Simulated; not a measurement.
**Charge state −1 of H_O in MgO (Fm-3m)**

One charge state (−1) of a hydrogen on a lattice site in MgO (Fm-3m), run in a cell of 54 host atoms with 1 O taken out and 1 H put in.

Program: an electronic-structure code. Level of theory: plane-wave PAW DFT, r2SCAN; relaxation and single points of a defect supercell at fixed charge in a uniform background. Results are calculated unless marked as measured.

**1. The structure**

The cell holds 54 atoms: 27 Mg, 26 O and 1 H. Its edges and angles: a = 8.919 Å, b = 8.919 Å, c = 8.919 Å, α = 60.0°, β = 60.0°, γ = 60.0°. It derives from MgO (space group Fm-3m). Nearest the centre at fractional (0.500, 0.500, 0.500): H28 at 0.00 Å, Mg51 at 2.10 Å, Mg47 at 2.10 Å, Mg35 at 2.10 Å, Mg45 at 2.10 Å, Mg29 at 2.10 Å, Mg33 at 2.10 Å, O26 at 2.97 Å. The cell carries charge −1.

Coordinates:

```xyz
54
Lattice="0.0000 6.3066 6.3066 6.3066 0.0000 6.3066 6.3066 6.3066 0.0000" Properties=species:S:1:pos:R:3 pbc="T T T"
Mg    0.0000    0.0000    0.0000
O     2.1022    2.1022    2.1022
Mg    2.1022    2.1022    0.0000
O     4.2044    4.2044    2.1022
Mg    4.2044    4.2044    0.0000
O     6.3066    6.3066    2.1022
Mg    2.1022    0.0000    2.1022
O     4.2044    2.1022    4.2044
Mg    4.2044    2.1022    2.1022
O     6.3066    4.2044    4.2044
Mg    6.3066    4.2044    2.1022
O     8.4088    6.3066    4.2044
Mg    4.2044    0.0000    4.2044
O     6.3066    2.1022    6.3066
Mg    6.3066    2.1022    4.2044
O     8.4088    4.2044    6.3066
Mg    8.4088    4.2044    4.2044
O    10.5110    6.3066    6.3066
Mg    0.0000    2.1022    2.1022
O     2.1022    4.2044    4.2044
Mg    2.1022    4.2044    2.1022
O     4.2044    6.3066    4.2044
Mg    4.2044    6.3066    2.1022
O     6.3066    8.4088    4.2044
Mg    2.1022    2.1022    4.2044
O     4.2044    4.2044    6.3066
Mg    4.2044    4.2044    4.2044
H     6.3066    6.3066    6.3066
Mg    6.3066    6.3066    4.2044
O     8.4088    8.4088    6.3066
Mg    4.2044    2.1022    6.3066
O     6.3066    4.2044    8.4088
Mg    6.3066    4.2044    6.3066
O     8.4088    6.3066    8.4088
Mg    8.4088    6.3066    6.3066
O    10.5110    8.4088    8.4088
Mg    0.0000    4.2044    4.2044
O     2.1022    6.3066    6.3066
Mg    2.1022    6.3066    4.2044
O     4.2044    8.4088    6.3066
Mg    4.2044    8.4088    4.2044
O     6.3066   10.5110    6.3066
Mg    2.1022    4.2044    6.3066
O     4.2044    6.3066    8.4088
Mg    4.2044    6.3066    6.3066
O     6.3066    8.4088    8.4088
Mg    6.3066    8.4088    6.3066
O     8.4088   10.5110    8.4088
Mg    4.2044    4.2044    8.4088
O     6.3066    6.3066   10.5110
Mg    6.3066    6.3066    8.4088
O     8.4088    8.4088   10.5110
Mg    8.4088    8.4088    8.4088
O    10.5110   10.5110   10.5110
```

Screening for the image-charge correction: ε∞ = 3.23, ε0 = 10.09, from a response run on this crystal (DFPT, PBEsol) at that run's own cell.

The cell's shortest repeat is 8.9 Å.

**2. Relaxation, r2SCAN**

Each atom starts 0.05 Å or so off its site in a random direction: a symmetric start keeps its symmetry, and would miss off-centre moves and Jahn–Teller distortions. Forces are taken at one point at (¼, ¼, ¼). The cell holds 1 electron more than the neutral one, with a uniform background that keeps it neutral on the whole.

Input file qm1.relax/input.yaml:

```yaml
crystal:
  lattice:
    - [0.0, 2.10219755, 2.10219755]
    - [2.10219755, 0.0, 2.10219755]
    - [2.10219755, 2.10219755, 0.0]
  atoms:
    - { symbol: Mg, position: [0.0, 0.0, 0.0] }
    - { symbol: O, position: [0.5, 0.5, 0.5] }
  supercell: [3, 3, 3]
  defects: [{ substitution: { at: 27, symbol: H } }]
total_charge: -1
basis:
  ecutwfc: 500
  xc_grid: 2
hamiltonian:
  xc: r2scan
kpoints:
  mp_grid: { grid: [1, 1, 1], shift: [0.25, 0.25, 0.25] }
scf:
  occupations: { method: fixed }
  max_iter: 60
output:
  forces: true
  charged_corrections: { epsilon: 3.23, static_epsilon: 10.09 }
relax:
  f_tol: 0.02
  max_steps: 80
  random_displacement: { amplitude: 0.05, seed: 9508 }
checkpoint:
  write: "../qm1.relax.run"
  compress: false
  write_wavefunctions: true
  write_every: 100000
```

Started as:

```bash
$ dft run input.yaml --threads 4 --pin off --max-ram 7536MiB --backend cpu --events-out ev --progress --plain --runs-dir out
```

Numbers of over 12 decimals in the logs are rounded to 6 here.

Log:

```text
[... repeated set-up lines and file paths are left out, and long positions are rounded to six places ...]
Engine: dft, aarch64-unknown-linux-gnu
Pseudopotentials: kind: paw
Pseudopotential: Mg, paw, valence charge 10, recommended cutoff 500 eV (meta_gga), Mg.paw
Pseudopotential: O, paw, valence charge 6, recommended cutoff 500 eV (meta_gga), O.paw
Pseudopotential: H, paw, valence charge 1, recommended cutoff 500 eV (meta_gga), H.paw
Functional definition: r2SCAN
  parameter k0 = 0.174
  parameter k1 = 0.065
  parameter a1 = 4.9479
  exchange = r2scan_x(k0 = k0, k1 = k1, a1 = a1)
  correlation = r2scan_c
Crystal: 54 atoms, lattice volume = 501.666 Å³
Basis set: ecut = 500 eV, 12675 PW (Γ), exchange–correlation on 144×144×144 points (8 copies of the dense FFT grid, shifted against one another)
Bands: 268, of which v1, the nominal top of the filled ones, is band 214 counted from 1 (213 counted from 0)
Symmetry: 1 space group operations
k-points: 1
Non-local potential: Mg, projectors of the file, l = 0: 3, l = 1: 2, l = 2: 1
Non-local potential: O, projectors of the file, l = 0: 2, l = 1: 2, l = 2: 1
Non-local potential: H, projectors of the file, l = 0: 2, l = 1: 1
PAW form: soft (Blöchl's): semilocal exchange-correlation on the pseudo side does not see the compensation charge
PAW frozen core: Mg, regenerated for the run's functional (the file was generated under x = pbe(κ = 0.804, μ = 0.219515), c = pbe(β = 0.066725))
PAW frozen core: O, regenerated for the run's functional (the file was generated under x = pbe(κ = 0.804, μ = 0.219515), c = pbe(β = 0.066725))
PAW one-centre angular grid: Mg, 302 points (default); XC on 224 Gauss nodes
PAW one-centre angular grid: O, 302 points (default); XC on 160 Gauss nodes
PAW one-centre angular grid: H, 302 points (default); XC on 160 Gauss nodes
Initial density: superposition of atomic densities (neutral atoms scaled as one to the charged cell's electrons: chi_scale 0, normalization atom), corrected by the library's trained network
Initial wavefunctions: pseudopotential atomic-orbital guess
Functional: x = r2scan, c = r2scan; τ floored in thin density (d = 2e-4 eV/Å³)
SCF iter   1: F=—  HF=-66878.404483 eV  |F-HF|=—  |Δ(HF+E_count)|=         —  Δρ=7.96e-3  dr2=5.55e-1  dr2_τ=1.89e0  ethr=1.77e-3  ⟨swp⟩=5.0  Hψ=787  notcnv=0  defer=52
preconditioner: auto → Resta (q_TF=auto, 2.657 Å⁻¹)  ε∞=3.0  [insulator: Δε(μ)=0.610 eV  Ē_g=17.286 eV  n_scr=168 (ndim 8)  ℏωp=24.1 eV  f_vac=0.000  ε∞_Penn≈3.0]
SCF iter   2: F=—  HF=-66880.697755 eV  |F-HF|=—  |Δ(HF+E_count)|=    2.29e0  Δρ=5.15e-3  dr2=1.65e-1  dr2_τ=4.28e-3  ethr=1.30e-4  ⟨swp⟩=3.0  Hψ=397  notcnv=0  defer=52
SCF iter   3: F=—  HF=-66880.685727 eV  |F-HF|=—  |Δ(HF+E_count)|=   1.20e-2  Δρ=3.44e-3  dr2=5.57e-2  dr2_τ=6.37e-3  ethr=3.85e-5  ⟨swp⟩=2.0  Hψ=325  notcnv=0  defer=52
SCF iter   4: F=—  HF=-66880.677869 eV  |F-HF|=—  |Δ(HF+E_count)|=   7.86e-3  Δρ=6.24e-4  dr2=1.86e-3  dr2_τ=1.90e-4  ethr=1.30e-5  ⟨swp⟩=3.0  Hψ=326  notcnv=0  defer=52
SCF iter   5: F=—  HF=-66880.679254 eV  |F-HF|=—  |Δ(HF+E_count)|=   1.39e-3  Δρ=3.05e-4  dr2=6.79e-4  dr2_τ=3.02e-5  ethr=4.35e-7  ⟨swp⟩=2.0  Hψ=369  notcnv=0  defer=52
SCF iter   6: F=—  HF=-66880.679268 eV  |F-HF|=—  |Δ(HF+E_count)|=   1.33e-5  Δρ=1.31e-4  dr2=7.74e-5  dr2_τ=7.41e-6  ethr=1.59e-7  ⟨swp⟩=2.0  Hψ=322  notcnv=0  defer=52
SCF iter   7: F=-66880.679278 eV  HF=-66880.679280 eV  |F-HF|=2.53e-6  |Δ(HF+E_count)|=   1.26e-5  Δρ=3.80e-5  dr2=6.40e-6  dr2_τ=7.67e-7  ethr=2.34e-9  ⟨swp⟩=3.0  Hψ=811  notcnv=0
SCF 1 converged in 7 iterations: F = -66880.679278 eV  dr2 = 6.40e-6
  greatest PAW one-centre occupation: 1.000 electrons in one spin orbital (limit 2), on the Mg atom at site 36 (counted from 0), in its partial waves of l = 0
relax step   1: F+E_penalty+E_count = -66880.67927786 eV  Δ(F+E_penalty+E_count) = +0.000e0 eV  max|allowed force component| = 1.382e0 eV/Å  Δτ_max = 0.0000 Å  (7 SCF iters, dr2 threshold 1.00e-5 eV, accepted)
[... the SCF cycles and remarks between the steps are left out from here to the last step ...]
relax step   2: F+E_penalty+E_count = -66881.38934427 eV  Δ(F+E_penalty+E_count) = -7.101e-1 eV  max|allowed force component| = 5.428e-1 eV/Å  Δτ_max = 0.0897 Å  (6 SCF iters, dr2 threshold 1.00e-4 eV, accepted)
relax step   3: F+E_penalty+E_count = -66881.72172774 eV  Δ(F+E_penalty+E_count) = -3.324e-1 eV  max|allowed force component| = 1.766e-1 eV/Å  Δτ_max = 0.1552 Å  (6 SCF iters, dr2 threshold 1.84e-5 eV, accepted)
relax step   4: F+E_penalty+E_count = -66881.75836301 eV  Δ(F+E_penalty+E_count) = -3.664e-2 eV  max|allowed force component| = 2.226e-1 eV/Å  Δτ_max = 0.0611 Å  (6 SCF iters, dr2 threshold 3.30e-6 eV, accepted)
relax step   5: F+E_penalty+E_count = -66881.84761026 eV  Δ(F+E_penalty+E_count) = -8.925e-2 eV  max|allowed force component| = 2.847e-1 eV/Å  Δτ_max = 0.1952 Å  (7 SCF iters, dr2 threshold 5.25e-6 eV, accepted)
relax step   6: F+E_penalty+E_count = -66882.01769961 eV  Δ(F+E_penalty+E_count) = -1.701e-1 eV  max|allowed force component| = 3.955e-1 eV/Å  Δτ_max = 0.1908 Å  (6 SCF iters, dr2 threshold 8.11e-5 eV, accepted)
relax step   7: F+E_penalty+E_count = -66882.22051125 eV  Δ(F+E_penalty+E_count) = -2.028e-1 eV  max|allowed force component| = 3.833e-1 eV/Å  Δτ_max = 0.1928 Å  (5 SCF iters, dr2 threshold 1.00e-4 eV, accepted)
relax step   8: F+E_penalty+E_count = -66882.34890547 eV  Δ(F+E_penalty+E_count) = -1.284e-1 eV  max|allowed force component| = 3.448e-1 eV/Å  Δτ_max = 0.1952 Å  (6 SCF iters, dr2 threshold 1.00e-4 eV, accepted)
relax step   9: F+E_penalty+E_count = -66882.41899436 eV  Δ(F+E_penalty+E_count) = -7.009e-2 eV  max|allowed force component| = 3.666e-1 eV/Å  Δτ_max = 0.1817 Å  (5 SCF iters, dr2 threshold 9.62e-5 eV, accepted)
relax step  10: F+E_penalty+E_count = -66882.47708313 eV  Δ(F+E_penalty+E_count) = -5.809e-2 eV  max|allowed force component| = 2.781e-1 eV/Å  Δτ_max = 0.1495 Å  (5 SCF iters, dr2 threshold 1.00e-4 eV, accepted)
relax step  11: F+E_penalty+E_count = -66882.48918636 eV  Δ(F+E_penalty+E_count) = -1.210e-2 eV  max|allowed force component| = 4.441e-1 eV/Å  Δτ_max = 0.1478 Å  (5 SCF iters, dr2 threshold 4.45e-5 eV, accepted)
relax step  12: F+E_penalty+E_count = -66882.50487678 eV  Δ(F+E_penalty+E_count) = -1.569e-2 eV  max|allowed force component| = 9.799e-2 eV/Å  Δτ_max = 0.0737 Å  (4 SCF iters, dr2 threshold 1.00e-4 eV, accepted)
relax step  13: F+E_penalty+E_count = -66882.51049601 eV  Δ(F+E_penalty+E_count) = -5.619e-3 eV  max|allowed force component| = 1.515e-2 eV/Å  Δτ_max = 0.0275 Å  (5 SCF iters, dr2 threshold 6.00e-7 eV, accepted)
iter 1 solved again at ethr=1.36e-10 eV; its pass at ethr=3.10e-3 eV (dr2=5.82e-7 eV) is discarded
SCF iter   1: F=—  HF=-66882.510496 eV  |F-HF|=—  |Δ(HF+E_count)|=         —  Δρ=1.27e-5  dr2=5.82e-7  dr2_τ=1.01e-7  ethr=1.36e-10  ⟨swp⟩=1.0  Hψ=651  notcnv=0  defer=50
SCF iter   2: F=—  HF=-66882.510496 eV  |F-HF|=—  |Δ(HF+E_count)|=   6.18e-8  Δρ=6.27e-6  dr2=1.49e-7  dr2_τ=1.41e-8  ethr=1.36e-10  ⟨swp⟩=2.0  Hψ=307  notcnv=0  defer=50
SCF iter   3: F=-66882.510496 eV  HF=-66882.510496 eV  |F-HF|=8.82e-9  |Δ(HF+E_count)|=   7.19e-8  Δρ=2.92e-6  dr2=3.64e-8  dr2_τ=3.77e-9  ethr=2.34e-11  ⟨swp⟩=3.0  Hψ=699  notcnv=0
SCF 14 converged in 3 iterations: F = -66882.510496 eV  dr2 = 3.64e-8
relax step  14: F+E_penalty+E_count = -66882.51049620 eV  Δ(F+E_penalty+E_count) = -1.913e-7 eV  max|allowed force component| = 1.511e-2 eV/Å  Δτ_max = 0.0000 Å  (3 SCF iters, accepted)
NSCF: frozen V_eff on 1 k-points
the band table was solved once a step of the walk had ended and its energy, with any forces and stress, was formed, with the checks that follow a solve (1116 applications of the Hamiltonian). They found nothing against the state; [...]
iter 1 solved again at ethr=8.52e-12 eV; its pass at ethr=3.10e-3 eV (dr2=3.65e-8 eV) is discarded
SCF iter   1: F=—  HF=-66882.510496 eV  |F-HF|=—  |Δ(HF+E_count)|=         —  Δρ=2.92e-6  dr2=3.64e-8  dr2_τ=3.77e-9  ethr=8.52e-12  ⟨swp⟩=1.0  Hψ=747  notcnv=0
SCF iter   2: F=-66882.510496 eV  HF=-66882.510496 eV  |F-HF|=5.68e-9  |Δ(HF+E_count)|=   9.47e-9  Δρ=1.74e-6  dr2=1.35e-8  dr2_τ=6.76e-10  ethr=8.50e-12  ⟨swp⟩=3.0  Hψ=591  notcnv=0
SCF 15 converged in 2 iterations: F = -66882.510496 eV  dr2 = 1.35e-8
NSCF: frozen V_eff on 1 k-points
the band table was solved once a step of the walk had ended and its energy, with any forces and stress, was formed, with the checks that follow a solve (788 applications of the Hamiltonian). They found nothing against the state; [...]
SCF converged after 2 iterations
Free energy (F): -66882.510496 eV
Harris-Foulkes:  -66882.510496 eV  (|F-HF|=5.68e-9)
Internal energy: -66882.510496 eV  (E = F + TS)
E sigma→0 (E₀):  -66882.510496 eV
Fermi energy:    11.951788 eV
--- Per-component energies (eV) ---
  E_band       = -8444.016347
  E_kinetic    = 6793.216262
  E_local      = -43493.307224  (includes V_loc(G=0)·N_el)
  E_nonlocal   = 3807.128164
  E_hartree    = 15125.027998
  E_xc         = -2734.865530
  E_vxc        = -3946.316982  (∫ρ·V_xc dr)
  E_paw        = -12152.307164  (= ΣΔE_a)
  E_vpaw       = -2109.241498  (= ΣTr[D̂ρ^β])
  E_aug_tail   = 0.026477  (compensation charges beyond the density's cutoff)
  E_vtau       = 254.421849  (kinetic-family band-sum trace: ∫τ·v_τ [+ j·A + Jᵃ·Aᵃ] dr)
  E_ewald      = -34225.891395
  E_core_change = -1.538084  (= ΣΔE_core)
  E_smearing   = -0.000000  (= −TS)
  E_closure    = -0.000000  (closes the sum)
  E_deformation_potential = -18.317031  (in the stress; not in F)
  Σ components = -66882.510496   (vs F -66882.510496, Δ=0.00e0)
--- Forces (eV/Å), atoms counted from 1 ---
  atom   1  Mg     0.00068291     0.00094996     0.00039472
  atom   2  O     -0.00185282    -0.00070766    -0.00128295
  [... 9 atoms left out ...]
  atom  12  O     -0.00065944     0.00041846    -0.00061369
  [... 15 atoms left out ...]
  atom  28  H     -0.00220080     0.00112441    -0.00042314
  atom  29  Mg     0.00221780     0.00211407    -0.01435871
  atom  30  O      0.00050874     0.00071282     0.00226538
  [... 1 atom left out ...]
  atom  32  O     -0.00203162     0.00022574     0.00036858
  atom  33  Mg     0.00117431    -0.01487165     0.00151163
  [... 1 atom left out ...]
  atom  35  Mg     0.00836118     0.00226966     0.00199645
  [... 9 atoms left out ...]
  atom  45  Mg    -0.01547933    -0.00027335     0.00111692
  [... 1 atom left out ...]
  atom  47  Mg     0.00379260     0.00810044     0.00397118
  [... 3 atoms left out ...]
  atom  51  Mg     0.00346738     0.00332883     0.00750076
  [... 3 atoms left out ...]
  max |Σ_I F_I| component: 2.22e-2 eV/Å
--- Charged-cell corrections in eV (Makov–Payne, q = -1.000 e, ε = 10.090) ---
  F (periodic)     = -66882.510496  (uncorrected; the corrections below are reported, never added to it)
  E_corr1          = +0.259377  (monopole, q²α_M/2εL)
  F Makov-Payne    = -66882.251119  (F + E_corr1; no measured alignment; for a localised charge, not one spread in a band: unchecked)
  no potential alignment in this run, which stands beside a crystal: run the host's input off dft write-host-input, and read the two finished runs by dft place-levels (neither reads a slab, a wire or a sheet, whose cell leaves a vacuum)
--- Band table (eV) ---
  k-point 0: bands = ["-67.4857", "-67.4662", "-67.4075", "-67.4056", [... 260 left out ...] "21.2211", "21.3725", "21.3758", "21.3761"]
--- Relaxed structure (14 steps of the walk, 14 accepted, 0 SCFs on fresh bases) ---
  F+E_penalty+E_count = -66882.51049620 eV   max|allowed force component| = 1.511e-2 eV/Å
  atoms:
    - { symbol: Mg, position: [0.001767, 0.000619, 0.001875] }
    - { symbol: O, position: [0.168520, 0.167386, 0.168613] }
    [... 9 atoms left out ...]
    - { symbol: O, position: [0.167101, 0.500403, 0.836384] }
    [... 15 atoms left out ...]
    - { symbol: H, position: [0.432510, 0.431415, 0.432650] }
    - { symbol: Mg, position: [0.334996, 0.333866, 0.666636] }
    - { symbol: O, position: [0.501712, 0.500557, 0.838801] }
    [... 1 atom left out ...]
    - { symbol: O, position: [0.501512, 0.835173, 0.167200] }
    - { symbol: Mg, position: [0.335016, 0.665394, 0.335125] }
    [... 1 atom left out ...]
    - { symbol: Mg, position: [0.340367, 0.665773, 0.667001] }
    [... 9 atoms left out ...]
    - { symbol: Mg, position: [0.666535, 0.333874, 0.335140] }
    [... 1 atom left out ...]
    - { symbol: Mg, position: [0.666909, 0.339212, 0.667007] }
    [... 3 atoms left out ...]
    - { symbol: Mg, position: [0.666928, 0.665783, 0.340429] }
    [... 3 atoms left out ...]
```

Run time: 2.3 min. Hardware: 4 threads of Arm Neoverse V1, shared host; peak memory 1.5 GiB.

The steps of the relaxation:

```
step  energy less that of the first step (eV)  largest force component (eV/Å)
   1                                   0.0000                          1.3825
   2                                  -0.7101                          0.5428
   3                                  -1.0425                          0.1766
   4                                  -1.0791                          0.2226
   5                                  -1.1683                          0.2847
   6                                  -1.3384                          0.3955
   7                                  -1.5412                          0.3833
   8                                  -1.6696                          0.3448
   9                                  -1.7397                          0.3666
  10                                  -1.7978                          0.2781
  11                                  -1.8099                          0.4441
  12                                  -1.8256                          0.0980
  13                                  -1.8312                          0.0151
  14                                  -1.8312                          0.0151
```

The atoms that moved most (Å, from the sites as typed, ahead of the random displacement, the mean shift of all atoms taken out):

```
atom      dx      dy      dz  length
 H28  -0.856  -0.856  -0.856   1.483
 O10   0.106  -0.093  -0.093   0.169
 O22  -0.093   0.106  -0.093   0.169
 O26  -0.093  -0.093   0.106   0.169
Mg27   0.080   0.080   0.080   0.138
 O46   0.016   0.039   0.039   0.058
 O34   0.039   0.016   0.039   0.058
 O30   0.039   0.039   0.016   0.058
```

The largest force component ends at 0.0151 eV/Å, within the tolerance of 0.02 eV/Å. The energy fell by 1.83 eV, counted from the randomly displaced start.

Neighbours of H28 at the end:

```
atom  distance (Å)
Mg33         1.730
Mg29         1.730
Mg45         1.731
Mg27         2.020
 O10         2.124
 O26         2.124
 O22         2.124
Mg35         3.217
Mg47         3.217
Mg51         3.217
```

(Part 1 of 2 ends here.)

[Logs are printed without paths, hosts, clocks, repeated set-up lines and the standing remarks that a program may print on its own settings, such as how far it seeks lower states.]

[Hosts, paths, dates, database ids (printed as entryN), source tags and the programs' standing remarks are cut or masked in the printed files.]

[A defect's name tells the site on which it was built; relaxed atoms can leave that site.]

[For some hosts the program warned that the k-mesh of the response run may be too coarse for force constants and the static dielectric constant; such warnings are not shown here.]
